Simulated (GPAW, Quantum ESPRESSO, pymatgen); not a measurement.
## Sn2Pt: relaxed cells against the measured structure

The experiment: a structure determination of Sn2Pt (Journal of Alloys Compd. 215 175 1994; from the Crystallography Open Database) gives coordinates of symmetry Fm-3m and, in the standard setting, a = 6.4390 Å; the temperature isn't stated. Of 2 other database entries left by a screen for date, conditions and known doubts (one for each paper, copies merged, outliers from papers on other subjects dropped), 2 agree within 0.3 % on the edges; their volumes differ by -0.7 to -0.3 %. The calculations give a static lattice, without the thermal and zero-point expansion that the measured cell holds, so a cell somewhat smaller than measured can be the better one. The base settings aren't converged: a higher cutoff moves the PBEsol volume by -0.8 %. How near does each level of theory come, and at what cost?

Calculated with Quantum ESPRESSO 7.5; plane-wave DFT, scalar-relativistic, without spin-orbit coupling; levels PBEsol, LDA, vdW-DF-cx, rVV10, rev-vdW-DF2 and PBEsol-D3(BJ), program as each step says.

Most raw output is cut from this account.

## 1. Starting point

The structure is cubic, space group Fm-3m (No. 225). Conventional cell: a = 6.439 Å, b = 6.439 Å, c = 6.439 Å, α = 90.00°, β = 90.00°, γ = 90.00°. Sn has 4 Pt at 2.79 Å nearest. Nearest to Pt lie 8 Sn at 2.79 Å. Farther neighbours are not listed.

## 2. PBEsol, the base run (Quantum ESPRESSO, GBRV 1.5 ultrasoft)

The work starts with PBEsol at the base settings of this series. The cutoff is 544 eV.

File pw.in:

```
&control
  calculation = 'vc-relax'
  pseudo_dir = './'
  outdir = './tmp'
  disk_io = 'none'
  tstress = .true.
  tprnfor = .true.
  forc_conv_thr = 3.89e-04
  etot_conv_thr = 1.0e-4
  nstep = 60
/
&system
  ibrav = 0
  nat = 3
  ntyp = 2
  ecutwfc = 40
  ecutrho = 240
  occupations = 'smearing'
  smearing = 'fd'
  degauss = 0.00367
/
&electrons
  conv_thr = 1.5e-08
  mixing_beta = 0.4
  electron_maxstep = 120
/
&ions
/
&cell
  press_conv_thr = 0.15
/
ATOMIC_SPECIES
  Sn 118.710 sn_pbesol_v1.4.uspp.F.UPF
  Pt 195.084 pt_pbesol_v1.4.uspp.F.UPF
CELL_PARAMETERS angstrom
  0.00000000 3.21950000 3.21950000
  3.21950000 0.00000000 3.21950000
  3.21950000 3.21950000 0.00000000
ATOMIC_POSITIONS crystal
  Sn 0.25000000 0.25000000 0.25000000
  Sn 0.75000000 0.75000000 0.75000000
  Pt 0.00000000 0.00000000 0.00000000
K_POINTS automatic
  9 9 9 0 0 0
```

The run is started by

```console
> OMP_NUM_THREADS=1 mpirun -n 4 pw.x -nk 4 -in pw.in > pw.x.log
```

It took 46 s on 4 MPI ranks of Arm Neoverse V1, shared host; peak memory 0.36 GiB; 3 min of CPU time.

Little changed from the start: no atom moved by 0.005 Å and no cell edge by 0.1 %.

Quantum ESPRESSO ends a cell relaxation with one calculation on a basis chosen anew, whose energy isn't comparable with those of the walk. The program keeps the symmetry of the start, so no distortion to lower symmetry was tested.

Conventional cell: a = 6.4441 Å (+0.08 %); volume 22.300 Å³ an atom.

PBEsol: volume error +0.2 %.

## 3. LDA

LDA binds too strongly as a rule, so it should give a small cell.

Edit pw.in of step 2 so:

```diff
@@ -32,4 +32,4 @@
 ATOMIC_SPECIES
-  Sn 118.710 sn_pbesol_v1.4.uspp.F.UPF
-  Pt 195.084 pt_pbesol_v1.4.uspp.F.UPF
+  Sn 118.710 sn_lda_v1.4.uspp.F.UPF
+  Pt 195.084 pt_lda_v1.4.uspp.F.UPF
 CELL_PARAMETERS angstrom
```

Elapsed: 51 s, on 4 MPI ranks; peak memory 0.36 GiB; 3.4 min of CPU time.

Conventional cell: a = 6.3946 Å (-0.69 %); volume 21.790 Å³ an atom.

LDA: volume error -2.1 %, against +0.2 % for PBEsol; the edges move by 0.77 % at most.

## 4. vdW-DF-cx

vdW-DF-cx is a nonlocal functional that holds dispersion in the density itself; it runs on the PBE potentials.

Edit pw.in of step 3 so:

```diff
@@ -20,2 +20,3 @@
   degauss = 0.00367
+  input_dft = 'vdw-df-cx'
 /
@@ -32,4 +33,4 @@
 ATOMIC_SPECIES
-  Sn 118.710 sn_lda_v1.4.uspp.F.UPF
-  Pt 195.084 pt_lda_v1.4.uspp.F.UPF
+  Sn 118.710 sn_pbe_v1.4.uspp.F.UPF
+  Pt 195.084 pt_pbe_v1.4.uspp.F.UPF
 CELL_PARAMETERS angstrom
```

Elapsed: 74 s, on 4 MPI ranks; peak memory 0.51 GiB; 4.9 min of CPU time.

Conventional cell: a = 6.4625 Å (+0.36 %); volume 22.492 Å³ an atom.

vdW-DF-cx: volume error +1.1 %, against +0.2 % for PBEsol; the edges move by 0.29 % at most.

## 5. rVV10

rVV10 joins a stiff exchange to a nonlocal correlation term; it runs on the PBE potentials.

Edit pw.in of step 4 so:

```diff
@@ -20,3 +20,3 @@
   degauss = 0.00367
-  input_dft = 'vdw-df-cx'
+  input_dft = 'rvv10'
 /
```

Wall time 76 s (4 MPI ranks); peak memory 0.55 GiB; 5.1 min of CPU time.

Conventional cell: a = 6.6103 Å (+2.66 %); volume 24.070 Å³ an atom.

rVV10: volume error +8.2 %, against +0.2 % for PBEsol; the edges move by 2.58 % at most.

## 6. rev-vdW-DF2

rev-vdW-DF2 pairs the second vdW-DF kernel with a softer exchange; it runs on the PBE potentials.

Edit pw.in of step 5 so:

```diff
@@ -20,3 +20,3 @@
   degauss = 0.00367
-  input_dft = 'rvv10'
+  input_dft = 'vdw-df2-b86r'
 /
```

It took 83 s on 4 MPI ranks; peak memory 0.55 GiB.

Conventional cell: a = 6.5155 Å (+1.19 %); volume 23.049 Å³ an atom.

rev-vdW-DF2: volume error +3.6 %, against +0.2 % for PBEsol; the edges move by 1.11 % at most.

## 7. LDA (GPAW)

LDA is run once more in GPAW, as an independent check.

File run.py:

```python
from ase import Atoms
from ase.constraints import FixSymmetry
from ase.filters import FrechetCellFilter
from ase.optimize import BFGS
from ase.parallel import parprint
from gpaw import GPAW, PW, FermiDirac

atoms = Atoms(["Sn", "Sn", "Pt"],
              cell=[[0.0, 3.2195, 3.2195], [3.2195, 0.0, 3.2195], [3.2195, 3.2195, 0.0]],
              scaled_positions=[[0.25, 0.25, 0.25], [0.75, 0.75, 0.75], [0.0, 0.0, 0.0]],
              pbc=True)
atoms.calc = GPAW(mode=PW(700), xc="LDA", kpts={"size": (9, 9, 9), "gamma": True},
                  occupations=FermiDirac(0.05), convergence={"density": 1e-6}, maxiter=150, txt="gpaw.txt")
atoms.set_constraint(FixSymmetry(atoms))
opt = BFGS(FrechetCellFilter(atoms), trajectory="relax.traj")
done = opt.run(fmax=0.01, steps=60)
parprint("converged:", done)
parprint("cell:", atoms.cell.cellpar().round(5))
parprint("pressure (GPa): %.3f" % (-atoms.get_stress()[:3].mean() * 160.21766))
```

The run is started by

```console
> OMP_NUM_THREADS=1 mpirun -n 4 gpaw python run.py > run.log
```

Conventional cell: a = 6.3933 Å (-0.71 %); volume 21.776 Å³ an atom.

LDA (GPAW): volume error -2.1 %, against -2.1 % for LDA; the edges move by 0.02 % at most.

## 8. PBEsol-D3(BJ)

A dispersion term is added to PBEsol, to see how much it pulls the cell in.

Edit pw.in of step 6 so:

```diff
@@ -20,3 +20,5 @@
   degauss = 0.00367
-  input_dft = 'vdw-df2-b86r'
+  vdw_corr = 'dft-d3'
+  dftd3_version = 4
+  dftd3_threebody = .false.
 /
@@ -33,4 +35,4 @@
 ATOMIC_SPECIES
-  Sn 118.710 sn_pbe_v1.4.uspp.F.UPF
-  Pt 195.084 pt_pbe_v1.4.uspp.F.UPF
+  Sn 118.710 sn_pbesol_v1.4.uspp.F.UPF
+  Pt 195.084 pt_pbesol_v1.4.uspp.F.UPF
 CELL_PARAMETERS angstrom
```

The run is started by

```console
> OMP_NUM_THREADS=1 mpirun -n 4 pw.x -nk 4 -in pw.in > pw.x.log
```

The job ended after 52 s (4 MPI ranks; peak memory 0.38 GiB).

Conventional cell: a = 6.3712 Å (-1.05 %); volume 21.551 Å³ an atom.

PBEsol-D3(BJ): volume error -3.1 %, against +0.2 % for PBEsol; the edges move by 1.13 % at most.

## 9. Side by side

```tsv
run	Δa (%)	ΔV (%)	wall time
PBEsol	+0.08	+0.2	46 s
LDA	-0.69	-2.1	51 s
vdW-DF-cx	+0.36	+1.1	74 s
rVV10	+2.66	+8.2	76 s
rev-vdW-DF2	+1.19	+3.6	83 s
LDA (GPAW)	-0.71	-2.1	-
PBEsol-D3(BJ)	-1.05	-3.1	52 s
```

Quantum ESPRESSO times are on 4 MPI ranks of Arm Neoverse V1, shared host.

## 10. Outcome

```yaml
measured_volume: 22.247 Å³ an atom
range_over_the_levels_shown_base_settings: -3.1 to +8.2 %
a_pbesol: 6.4441 Å (measured 6.4390 Å)
```

In words: Among the levels shown here at base settings, second runs of a level in another program or with other potentials apart, nearest the measured volume is PBEsol (+0.2 %) and furthest rVV10 (+8.2 %). Thermal and zero-point motion add to the measured volume, from a few tenths of a percent in stiff or open networks to a few percent in soft salts, soft metals and crystals of the lightest elements, and a static lattice lacks it, so the fair target lies somewhat below the measured value, by an amount that wasn't calculated. The other entries differ from the reference by up to 0.7 % in volume. The order among levels that lie close together is therefore not settled, and convergence was looked at for the base level at most. PBEsol adds 2.3 points of volume to LDA, and the two bracket it. Dispersion changes the volume by -3.4 points in PBEsol-D3(BJ). LDA (GPAW) lands -0.1 points from the LDA run in Quantum ESPRESSO; its own cutoff and mesh weren't tested, and the base cutoff isn't converged. A further PBEsol run with a higher cutoff moved an edge by 0.28 % and the volume by -0.8 %, so the base settings aren't converged to better than that, and agreement or rank within it isn't safe. No run shown here has spin-orbit coupling, which can matter for elements this heavy. Among the Quantum ESPRESSO levels shown, wall times run from 46 s (PBEsol) to 83 s (rev-vdW-DF2); they depend on the number of relaxation steps and on a shared host as well as on the functional. The series held 9 more runs that this account leaves out, of which 2 used unsound settings on purpose. Their results may lie outside the ranges given here.

[Logs are printed without paths, hosts, clocks, repeated set-up lines and the standing remarks that a program may print on its own settings, such as how far it seeks lower states.]

[Hosts, paths, dates, database ids (printed as entryN), source tags and the programs' standing remarks are cut or masked in the printed files.]

[Quantum ESPRESSO's closing line is left out.]
